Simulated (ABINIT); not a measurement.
An input for ABINIT 10.8.3 (BaZnBO3F (P-6)):

```
acell 3*1.0 Angstrom
rprim 
  5.065789999979 0.000000000005 0.000000000000
  -2.532894999994 4.387102830216 0.000000000000
  0.000000000000 0.000000000000 4.279990000000
ntypat 5
znucl 56 30 5 8 9
natom 7
typat 1 2 3 4 4 4 5
xred 
  0.000000000000 0.000000000000 0.000000000000
  0.333333333333 0.666666666667 0.500000000000
  0.666666666667 0.333333333333 0.500000000000
  0.386200000000 0.313000000000 0.500000000000
  0.926800000000 0.613800000000 0.500000000000
  0.687000000000 0.073200000000 0.500000000000
  0.333333333333 0.666666666667 0.000000000000
pp_dirpath "pseudos"
pseudos "Ba.upf, Zn.upf, B.upf, O.upf, F.upf"
ecut 36
ngkpt 3 3 4
nshiftk 1
shiftk 0.11 0.21 0.31
kptopt 3
chksymbreak 0
iscf -2
irdden 1
istwfk *1
nband 48
nbdbuf 4
tolwfr 1e-09
nstep 60
prtvol 0
indata_prefix "in"
outdata_prefix "out"
tmpdata_prefix "tmp"
```

```sh
OMP_NUM_THREADS=1 mpirun -n 4 abinit run.abi > log
```

**Question.** How long will it take on 4 MPI ranks of Arm Neoverse N1, shared host, and how much memory?

It took 2.8 min; on shared hardware allow 84 s to 5.6 min. Peak host memory was 0.47 GiB.

[Paths, hosts, dates, memory and timing lines, banners, echoed tables and standing remarks are left out of the program output.]

[Logs are printed without paths, hosts, clocks, repeated set-up lines and the standing remarks that a program may print on its own settings, such as how far it seeks lower states.]

[Runs of the session that timed out or met a known fault of the program may be left out.]

[Hosts, paths, dates, database ids (printed as entryN), source tags and the programs' standing remarks are cut or masked in the printed files.]

[G0W0 gaps are taken among the corrected bands and points alone; a level outside them can change the order at an edge.]

[Where the unnamed code stands beside ABINIT at settings called matched, ABINIT's density can come from a denser mesh and the files from another edition; pairs whose starting gaps differed by over 0.03 eV were left out, so agreement reads better than it is.]
